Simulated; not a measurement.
# V_N (+2) in a 96-atom cell of AlN (P6_3mc), part 2 of 2

Aim: the structure, spin and electronic states of V_N in AlN (P6_3mc) with charge +2. The model is a cell of 96 host atoms with 1 N taken out.

Plane-wave PAW DFT, r2SCAN; relaxation and single points of a defect supercell at fixed charge in a uniform background.

So far: Starting point; Geometry, r2SCAN.

## (3) Single point

Level of this step: plane-wave PAW DFT, r2SCAN; single point of a charged defect supercell on the structure relaxed with r2SCAN; PAW set soft_1.

Defect states can disperse in a cell of this size, so the energy is taken again at a 2×2×2 shifted mesh, on the relaxed structure. This run also reports how far each state near the gap is spread, and the spin density at the nuclei.

The sampling is now a 2×2×2 shifted mesh.

Contents of qp2_M1.point/input.yaml:

```yaml
crystal:
  checkpoint: "../qp2_M1.relax.run"
  host: checkpoint
total_charge: 2
basis:
  ecutwfc: 500
  xc_grid: 2
hamiltonian:
  xc: r2scan
  pseudopotentials: { kind: paw, paw: { folder: soft_1 } }
kpoints:
  mp_grid: { grid: [2, 2, 2], shift: [0.5, 0.5, 0.5] }
magnetization:
  spin_polarized: true
  initial_magnetization: 1
  spin_locking: { lock_magnetization: hard }
scf:
  occupations: { method: fermi_dirac, width: 0.01 }
  max_iter: 60
output:
  forces: true
  eigenvalues: true
  charged_corrections:
    epsilon: [4.49, 4.49, 4.72]
    static_epsilon: [8.15, 8.15, 9.65]
    defect_position: [0.666667, 0.5, 0.440398]
  eigenstates: { localisation: true }
  populations: true
  efg: {}
  band_densities: [{ bands: [v1, v1] }, { bands: [c1, c1] }]
  write_density: true
  write_potential: true
  volumetric_format: npy
checkpoint:
  read: "../qp2_M1.relax.run"
  write: "../qp2_M1.point.run"
  compress: false
  write_wavefunctions: false
  write_every: 100000
```

On the command line:

```bash
dft run input.yaml --threads 8 --pin off --max-ram 15073MiB --backend cpu --events-out ev --progress --plain --runs-dir out
```

Numbers of over 12 decimals in the logs are rounded to 6 here.

Log:

```text
[...]
Warning: the atoms were moved onto the symmetric positions of the space group found under crystal.symmetry.tolerance 1.0e-5 (fractional; [...]
[...]
Warning: checkpoint.read: the run can stay near the saved state's solution: 63 site(s) moved relative to the saved geometry (max |Δs| = 6.222e-6 fractional); [...]
crystal.checkpoint: the structure is that of <dir>, a `relax` run, at its step 8: its result, under r2scan at a charge of 2 e; 95 atoms read, 0 with a starting moment; crystal.structure_sha256 for this input is
[...]
Crystal: 95 atoms, lattice volume = 998.542 Å³
Basis set: ecut = 500 eV, 25363 PW (Γ), exchange–correlation on 160×160×150 points (8 copies of the dense FFT grid, shifted against one another)
Bands: 284, of which v1, the nominal top of the filled ones, is band 189 counted from 1 (188 counted from 0)
Symmetry: 2 space group operations
[...]
k-points: 3 of 8 (time reversal used)
[...]
Starting moments: Σ|m| = 1 μB on 95 of 95 sites; this step starts from the density that it was given
[...]
SCF iter   8: F=-44194.577919 eV  HF=-44194.577919 eV  |F-HF|=3.20e-10  |Δ(HF+E_count)|=   7.79e-9  Δρ=2.99e-7 (↑2.99e-7 ↓2.87e-7)  dr2=2.39e-9  dr2_τ=2.18e-11  dr2_m=8.72e-11  M=1.000 μB ∫|m|=1.098 μB  ethr=6.32e-12  ⟨swp⟩=7.2  Hψ=7562  notcnv=0
SCF 1 converged in 8 iterations: F = -44194.577919 eV  dr2 = 2.39e-9
[...]
this state was not tested for a lower state beside it, because the mixer in use, unlike msr1, does not test its closes by its own steps (another_mixer; see scf.mixing.algorithm and scf.lower_state_search)
SCF converged after 8 iterations
Magnetization: 1.0000 μB (189.0000 up, 188.0000 down)
Absolute magnetization: 1.1017 μB (∫|ρ↑−ρ↓|, with the PAW one-centre terms)
[...]
Per-site moments (μB) at R_I (Å): [(-3.411030756632523e-5, 0.777466), (1.8558620250319373e-6, 0.777448), (-6.171395243102753e-5, 0.773981), [... 92 left out ...]
Free energy (F): -44194.577919 eV
[...]
Internal energy: -44194.577919 eV  (E = F + TS)
E sigma→0 (E₀):  -44194.577919 eV
Fermi energy:    8.061253 (↑ 9.356462, ↓ 7.724382) eV
[...]
--- Forces (eV/Å), atoms counted from 1 ---
  atom   1  Al     0.00014217    -0.00628685     0.00051828
  atom   2  Al     0.00000000    -0.00573716    -0.00213321
  [... 49 atoms left out ...]
  atom  52  Al     0.00000000    -0.00689162    -0.00162670
  [... 5 atoms left out ...]
  atom  58  N     -0.00000000     0.00659929    -0.00129430
  [... 11 atoms left out ...]
  atom  70  N     -0.00000000     0.00709382     0.00226417
  [... 3 atoms left out ...]
  atom  74  Al     0.00000000    -0.00396935    -0.00513301
  [... 2 atoms left out ...]
  atom  77  Al    -0.00523688     0.00634281    -0.00030686
  atom  78  Al     0.00523688     0.00634281    -0.00030686
  [... 3 atoms left out ...]
  atom  82  N     -0.00089062     0.00334187    -0.00058373
  atom  83  N      0.00089062     0.00334187    -0.00058373
  [... 10 atoms left out ...]
  atom  94  N      0.00172749     0.00369883     0.00290779
  atom  95  N     -0.00172749     0.00369883     0.00290779
  max |Σ_I F_I| component: 1.14e-2 eV/Å
--- PAW observables at the nuclei: V_zz in 10²¹ V/m², potentials from the cell's mean, atoms counted from 1 ---
  [... 102 lines on atoms farther from the defect left out ...]
  atom  52  Al V_zz =    +7.393491   η = 0.1207   by run symmetry: allowed
            electrostatic potential = -1230.002034 V   contact ρ = 10109.597761 e/Å³   contact ρ_s (e/Å³): all electrons +0.257702, valence +0.247729
  [... 10 lines on atoms farther from the defect left out ...]
  atom  58  N  V_zz =    +0.758006   η = 0.7199   by run symmetry: allowed
[...]
atom  70  N  V_zz =    +0.883818   η = 0.4048   by run symmetry: allowed
[...]
atom  74  Al V_zz =    +8.745097   η = 0.0010   by run symmetry: allowed
[...]
atom  77  Al V_zz =    +7.391946   η = 0.1205   by run symmetry: allowed
[...]
atom  78  Al V_zz =    +7.391946   η = 0.1205   by run symmetry: allowed
[...]
atom  82  N  V_zz =    +0.758725   η = 0.7146   by run symmetry: allowed
[...]
atom  83  N  V_zz =    +0.758725   η = 0.7146   by run symmetry: allowed
[...]
atom  94  N  V_zz =    +0.886071   η = 0.3974   by run symmetry: allowed
[...]
atom  95  N  V_zz =    +0.886071   η = 0.3974   by run symmetry: allowed
[...]
F Makov-Payne    = n/a  (the rows are of the electrons' constant alone; dft place-levels tells what screens the charge)
[...]
--- Band table (eV; the first three rows and the last of 6) ---
[...]
[... further k-points left out ...]
--- Löwdin populations: 95 sites ---
  site symbol       q [e]    m [muB]
     0     Al      1.8506    -0.0003
     1     Al      1.8506    -0.0001
  [... 49 atoms left out ...]
    51     Al      1.9406     0.1740
  [... 5 atoms left out ...]
    57      N      6.0560     0.0223
  [... 11 atoms left out ...]
    69      N      6.0452     0.0348
  [... 3 atoms left out ...]
    73     Al      1.8870     0.0756
  [... 2 atoms left out ...]
    76     Al      1.9407     0.1741
    77     Al      1.9407     0.1741
  [... 3 atoms left out ...]
    81      N      6.0560     0.0223
    82      N      6.0560     0.0223
  [... 10 atoms left out ...]
    93      N      6.0452     0.0348
    94      N      6.0452     0.0348
  spilling = 0.008416 (of n_electrons = 377.000000)
--- Band densities, each state counted as filled ---
  window                                       electrons  max residual (eV)  cut levels
  bands: [v1, v1]                    1.000000 + 1.000000             7.5e-5           0
  bands: [c1, c1]                    1.000000 + 1.000000             4.1e-4           0
```

The job ended after 2 min (8 threads of Arm Neoverse V2, shared host; peak memory 9.4 GiB; 16 min of CPU time).

In the SCF lines HF is the Harris–Foulkes energy and dr2 the Hartree energy of the density residual, in eV; the loop may stop once dr2 is under the threshold and the program's other checks hold. Hψ counts applications of the Hamiltonian.

Under r2SCAN at a 2×2×2 shifted mesh the largest force component on this structure is 0.02 eV/Å.

From eigenstates.tsv, first k-point; energies on the run's zero. The participation number counts the atoms that a state is spread over, of 95; bands count from 0.

| spin | band | energy (eV) | occupation | participation | largest share on | share |
| --- | --- | --- | --- | --- | --- | --- |
| down | 182 | 6.400 | 1.00 | 53.1 | N20 | 0.03 |
| down | 183 | 6.412 | 1.00 | 47.3 | N44 | 0.05 |
| down | 184 | 6.444 | 1.00 | 46.6 | N20 | 0.06 |
| down | 185 | 6.567 | 1.00 | 46.7 | N20 | 0.05 |
| down | 186 | 6.589 | 1.00 | 41.4 | N10 | 0.04 |
| down | 187 | 6.638 | 1.00 | 49.2 | N8 | 0.04 |
| down | 188 | 8.837 | 0.00 | 10.6 | Al77 | 0.16 |
| down | 189 | 11.890 | 0.00 | 17.7 | Al74 | 0.12 |
| down | 190 | 11.935 | 0.00 | 14.2 | Al52 | 0.18 |
| down | 191 | 11.995 | 0.00 | 11.5 | Al77 | 0.18 |
| down | 192 | 12.686 | 0.00 | 61.9 | Al77 | 0.04 |
| up | 183 | 6.407 | 1.00 | 46.5 | N44 | 0.05 |
| up | 184 | 6.435 | 1.00 | 46.0 | N20 | 0.06 |
| up | 185 | 6.563 | 1.00 | 46.2 | N20 | 0.05 |
| up | 186 | 6.585 | 1.00 | 41.1 | N10 | 0.04 |
| up | 187 | 6.633 | 1.00 | 48.7 | N8 | 0.04 |
| up | 188 | 7.325 | 1.00 | 13.2 | Al77 | 0.14 |
| up | 189 | 11.386 | 0.00 | 9.4 | Al52 | 0.25 |
| up | 190 | 11.446 | 0.00 | 8.8 | Al77 | 0.22 |
| up | 191 | 11.563 | 0.00 | 10.4 | Al74 | 0.26 |
| up | 192 | 12.669 | 0.00 | 62.9 | Al77 | 0.04 |
| up | 193 | 12.968 | 0.00 | 80.5 | Al52 | 0.03 |

Under r2SCAN at the first k-point of a 2×2×2 shifted mesh, the highest filled state is spin up, spread over 13 of 95 atoms, and the lowest empty one, 1.51 eV above it, is spin down, spread over 11 of 95 atoms.

Valence electrons by atom (Löwdin), nearest atoms first, with the excess over far atoms of the same element, which can also hold differences between inequivalent host sites (the log counts sites from 0):

| atom | distance from the centre (Å) | electrons | excess |
| --- | --- | --- | --- |
| Al52 | 2.09 | 1.941 | 0.090 |
| Al78 | 2.09 | 1.941 | 0.090 |
| Al77 | 2.09 | 1.941 | 0.090 |
| Al74 | 2.29 | 1.887 | 0.036 |
| N58 | 3.07 | 6.056 | -0.004 |
| N83 | 3.07 | 6.056 | -0.004 |
| N82 | 3.07 | 6.056 | -0.004 |
| N70 | 3.08 | 6.045 | -0.015 |

The atoms' spheres hold 0.31 of the 1 μB, none over 0.03 μB.

Isotropic hyperfine couplings from the contact spin densities (Fermi contact term with core polarisation, no dipolar part), the largest:

| atom | isotope | distance from the centre (Å) | contact spin density (e/Å³) | A (MHz) |
| --- | --- | --- | --- | --- |
| Al77 | 27Al | 2.09 | 0.258 | 44.6 |
| Al78 | 27Al | 2.09 | 0.258 | 44.6 |
| Al52 | 27Al | 2.09 | 0.258 | 44.5 |
| Al85 | 27Al | 3.12 | 0.0650 | 11.2 |
| Al74 | 27Al | 2.29 | -0.0392 | -6.8 |
| Al5 | 27Al | 4.81 | 0.0295 | 5.1 |
| Al6 | 27Al | 4.81 | 0.0295 | 5.1 |
| Al29 | 27Al | 4.81 | 0.0295 | 5.1 |
| Al54 | 27Al | 4.81 | 0.0295 | 5.1 |
| Al4 | 27Al | 4.81 | 0.0295 | 5.1 |

Spin density in the ac plane at fractional y = 0.500, through the centre, with atoms of Al and N within 0.45 Å of it.

Values in e/Å³, 13 rows by 16 columns, each cell a mean:
```
 0.000  0.000  0.000  0.000  0.000  0.000  0.000  0.000  0.000  0.000 -0.001  0.000  0.000  0.000  0.000  0.000
 0.000  0.000  0.000  0.000  0.000  0.000  0.000  0.000  0.000  0.000  0.000  0.000  0.000  0.000  0.000  0.000
 0.000  0.000  0.000  0.000  0.000  0.000  0.000  0.000  0.000  0.000  0.000  0.000  0.000  0.004  0.005  0.001
 0.000  0.000  0.000  0.000  0.000  0.000  0.000  0.000  0.000  0.000  0.000  0.000  0.007  0.023  0.010  0.001
 0.000  0.000  0.000  0.000  0.000  0.000  0.000  0.000  0.000 -0.001 -0.001 -0.001  0.010  0.031  0.001  0.000
 0.000  0.000  0.000  0.000  0.000  0.000  0.000  0.000  0.003  0.016  0.027  0.025  0.011  0.001  0.001  0.000
 0.000  0.000  0.000  0.000  0.000  0.000  0.000 -0.001  0.011  0.048  0.073  0.073  0.053  0.006  0.001  0.000
 0.000  0.000  0.000  0.000  0.000  0.000  0.000 -0.001  0.009  0.040  0.066  0.062  0.039  0.007  0.000  0.000
 0.000  0.000  0.000  0.000  0.000  0.000  0.000  0.000  0.002  0.016  0.035  0.029  0.009  0.000  0.000  0.000
 0.000  0.000  0.000  0.000  0.000  0.000  0.000  0.000  0.000  0.001  0.007  0.004  0.003  0.012  0.001  0.000
 0.000  0.000  0.000  0.000  0.000  0.000  0.000  0.000  0.000  0.000  0.000  0.001  0.008  0.020  0.005  0.000
 0.000  0.000  0.000  0.000  0.000  0.000  0.000  0.000  0.000  0.000  0.000  0.000  0.000  0.006  0.005  0.001
 0.000  0.000  0.000  0.000  0.000  0.000  0.000  0.000  0.000  0.000  0.000  0.000  0.000  0.001  0.001  0.000
```
Columns run along a (10.8 Å), rows up along c (10.0 Å). Atoms in or near the plane, at fractional coordinates: Al at (0.17, 0.25), Al at (0.33, 0.50), N at (0.17, 0.44), N at (0.33, 0.19), Al at (0.17, 0.75), Al at (0.33, 0.00), N at (0.17, 0.94), N at (0.33, 0.69), Al at (0.67, 0.21), Al at (0.85, 0.51), N at (0.84, 0.19), Al at (0.67, 0.75), Al at (0.84, 0.00), N at (0.67, 0.95) and more.

Valence density in the ac plane at fractional y = 0.500, through the centre, with atoms of Al and N within 0.45 Å of it. It is the smooth field of the valence electrons, not physical close to the nuclei.

Values in e/Å³, 13 rows by 16 columns, each cell a mean:
```
0.1 0.7 2.9 2.2 0.4 0.1 0.1 0.1 0.1 0.7 3.0 2.3 0.4 0.1 0.1 0.1
0.1 0.3 1.4 1.0 0.2 0.1 0.1 0.1 0.1 0.3 1.2 0.9 0.2 0.1 0.1 0.1
0.1 0.1 0.2 0.2 0.3 0.4 0.2 0.1 0.1 0.1 0.2 0.2 0.3 0.4 0.2 0.1
0.1 0.1 0.1 0.2 1.3 2.7 1.1 0.1 0.1 0.1 0.1 0.2 1.3 2.8 1.1 0.1
0.1 0.1 0.1 0.2 1.0 2.3 0.8 0.1 0.1 0.1 0.1 0.2 0.9 2.2 0.8 0.1
0.1 0.1 0.2 0.2 0.2 0.3 0.2 0.1 0.0 0.1 0.1 0.1 0.2 0.3 0.2 0.1
0.1 0.5 1.9 1.5 0.3 0.1 0.1 0.1 0.1 0.1 0.1 0.1 0.1 0.1 0.1 0.1
0.1 0.6 2.6 1.9 0.4 0.1 0.1 0.1 0.0 0.1 0.1 0.1 0.1 0.1 0.1 0.1
0.1 0.2 0.5 0.4 0.2 0.1 0.1 0.1 0.0 0.1 0.1 0.1 0.1 0.1 0.1 0.1
0.1 0.1 0.1 0.2 0.7 1.4 0.6 0.1 0.1 0.1 0.1 0.2 0.6 1.4 0.6 0.1
0.1 0.1 0.1 0.2 1.5 3.2 1.3 0.1 0.1 0.1 0.1 0.2 1.4 3.2 1.3 0.1
0.0 0.1 0.1 0.1 0.4 1.0 0.4 0.1 0.1 0.1 0.1 0.2 0.5 1.0 0.4 0.1
0.1 0.2 0.7 0.6 0.2 0.1 0.1 0.1 0.1 0.3 0.8 0.7 0.2 0.1 0.1 0.1
```
Columns run along a (10.8 Å), rows up along c (10.0 Å). Atoms in or near the plane, at fractional coordinates: Al at (0.17, 0.25), Al at (0.33, 0.50), N at (0.17, 0.44), N at (0.33, 0.19), Al at (0.17, 0.75), Al at (0.33, 0.00), N at (0.17, 0.94), N at (0.33, 0.69), Al at (0.67, 0.21), Al at (0.85, 0.51), N at (0.84, 0.19), Al at (0.67, 0.75), Al at (0.84, 0.00), N at (0.67, 0.95) and more.

Electrostatic potential energy in the ac plane at fractional y = 0.500, through the centre, with atoms of Al and N within 0.45 Å of it. With pseudopotentials it is smooth inside the atoms' cores, unlike the true potential.

Ten even steps from '_' (-34 eV) to '@' (12 eV), each cell a mean:
```
@@@@@@**..__--##**%%@@##**%%@@@@@@@@**____::##**%%@@##**%%@@
@@@@@@**____::####******%%@@@@@@@@@@**____::####******##@@@@
@@@@@@%%==--**@@@@%%%%%%@@@@@@@@@@@@%%++==##@@@@%%%%%%@@@@@@
@@@@@@%%######@@@@@@@@@@@@@@@@@@@@@@%%##**##%%@@@@@@@@@@@@@@
@@@@%%****##**##@@@@@@@@@@@@@@@@@@%%****##**##@@@@@@@@@@@@@@
@@@@##**@@@@##**%%##**%%@@@@@@@@@@##**@@@@##**%%****%%@@@@@@
@@@@##**%%@@##****..__--%%@@@@@@@@##**##%%****++..__--%%@@@@
@@@@@@##******%%++____::%%@@@@@@@@@@##******%%++____::%%@@@@
@@@@@@@@%%%%%%@@%%==--**@@@@@@@@@@@@@@%%%%%%@@%%++--**@@@@@@
@@@@@@@@@@@@@@@@%%##**##%%@@@@@@@@@@@@@@@@@@@@%%##****##%%@@
@@@@@@@@@@@@@@%%****##**##%%@@@@@@@@@@@@@@@@%%****%%##**##@@
@@@@@@@@##**%%##**@@@@##**%%@@@@@@@@@@@@@@@@%%**##@@@@**##%%
@@@@@@**..__--##**%%@@****%%@@@@@@@@@@@@@@@@%%**++%%##**##@@
@@@@@@**____::####******%%@@@@@@@@@@@@@@@@@@@@%%******##@@@@
@@@@@@%%==--**@@@@%%%%%%@@@@@@@@@@@@@@@@@@@@@@@@%%%%%%@@@@@@
@@@@@@%%######@@@@@@@@@@@@@@@@@@@@@@@@%%%%@@@@@@@@@@@@@@@@@@
@@@@%%****##**##@@@@@@@@@@@@@@@@@@@@%%****##%%@@@@@@@@@@@@@@
@@@@##**@@@@##**%%##**%%@@@@@@@@@@%%****##**##%%##**%%@@@@@@
@@@@##**%%@@##****..__--%%@@@@@@@@##**@@@@##****..__--%%@@@@
@@@@@@##******%%++____::%%@@@@@@@@##**%%%%****++____..%%@@@@
@@@@@@@@%%%%%%@@%%++--**@@@@@@@@@@%%##**++**%%%%++--**@@@@@@
@@@@@@@@@@@@@@@@%%##**##@@@@@@@@@@@@%%%%%%%%%%%%######%%@@@@
@@@@@@@@@@@@@@%%****##**##%%@@@@@@@@@@@@@@@@%%****##**##%%@@
@@@@@@@@##**%%##**@@@@##**%%@@@@@@@@@@**++####**%%@@%%**%%@@
```
Columns run along a (10.8 Å; values clipped at the 3rd and 97th percentile), rows up along c (10.0 Å). Atoms in or near the plane, at fractional coordinates: Al at (0.17, 0.25), Al at (0.33, 0.50), N at (0.17, 0.44), N at (0.33, 0.19), Al at (0.17, 0.75), Al at (0.33, 0.00), N at (0.17, 0.94), N at (0.33, 0.69), Al at (0.67, 0.21), Al at (0.85, 0.51), N at (0.84, 0.19), Al at (0.67, 0.75), Al at (0.84, 0.00), N at (0.67, 0.95) and more.

From the caveats of place-levels on the r2SCAN run of this state at a 2×2×2 shifted mesh, each cut to its opening words:

- charge +2 (1 μB): it parts from the run that its charge is read beside by 2 carriers, of which the mean alone is read, by its potential at epsilon [4.49, 4.49, 4.72], taken for [...]
- charge +2 (1 μB): flagged: stability check not made

## (4) Outcome

| Quantity | Value |
| --- | --- |
| charge | +2 |
| total moment | 1.00 μB, locked in the input |
| energy gained in the first finished relaxation of this state as set up | 3.86 eV, from the randomly displaced start |
| largest displacement from the ideal sites | 0.40 Å |
| atoms nearest to the centre | Al 2.09, Al 2.09, Al 2.09, Al 2.29, N 3.07, N 3.07, N 3.07, N 3.08, N 3.08, N 3.08, N 3.10, N 3.10, N 3.10, N 3.10 Å |
| correction by place-levels, image charge and alignment (r2SCAN) | 0.73 eV |
| highest filled state at the first k-point | spin up, spread over 13 of 95 atoms |
| lowest empty state at the first k-point | 1.51 eV above it, spin down, spread over 11 of 95 atoms |
| largest contact hyperfine coupling | 45 MHz (27Al, Al77) |

**Reading.** At charge +2 the cell relaxes by 3.86 eV from its start (a figure that depends in part on that start) in its first finished relaxation; after the last one (r2SCAN) atoms stand up to 0.40 Å from the ideal sites; at the first k-point the highest filled state is spread over 13 of 95 atoms and the lowest empty one lies 1.51 eV above it. place-levels (r2SCAN) holds charge +2 at 1 μB, and puts (+3/+2) at -0.02 eV and (+2/+1) at 0.37 eV above the valence top, with a gap of 4.87 eV. The energy fell by 3.863 eV from the randomly displaced start; against the sites as typed, Al74 ends farthest off, by 0.40 Å, once the mean shift is taken out. Against a neutral run at the same places, place-levels reads the difference in charge as narrow (1.68 Å where it is widest against the cell, wide from 1.72 Å); the carrier so read can be that of either run. What this leaves open: r2SCAN makes the gap too small and tends to spread out bound carriers.

[Logs are printed without paths, hosts, clocks, repeated set-up lines and the standing remarks that a program may print on its own settings, such as how far it seeks lower states.]

[Hosts, paths, dates, database ids (printed as entryN), source tags and the programs' standing remarks are cut or masked in the printed files.]

[A defect's name tells the site on which it was built; relaxed atoms can leave that site.]

[For some hosts the program warned that the k-mesh of the response run may be too coarse for force constants and the static dielectric constant; such warnings are not shown here.]
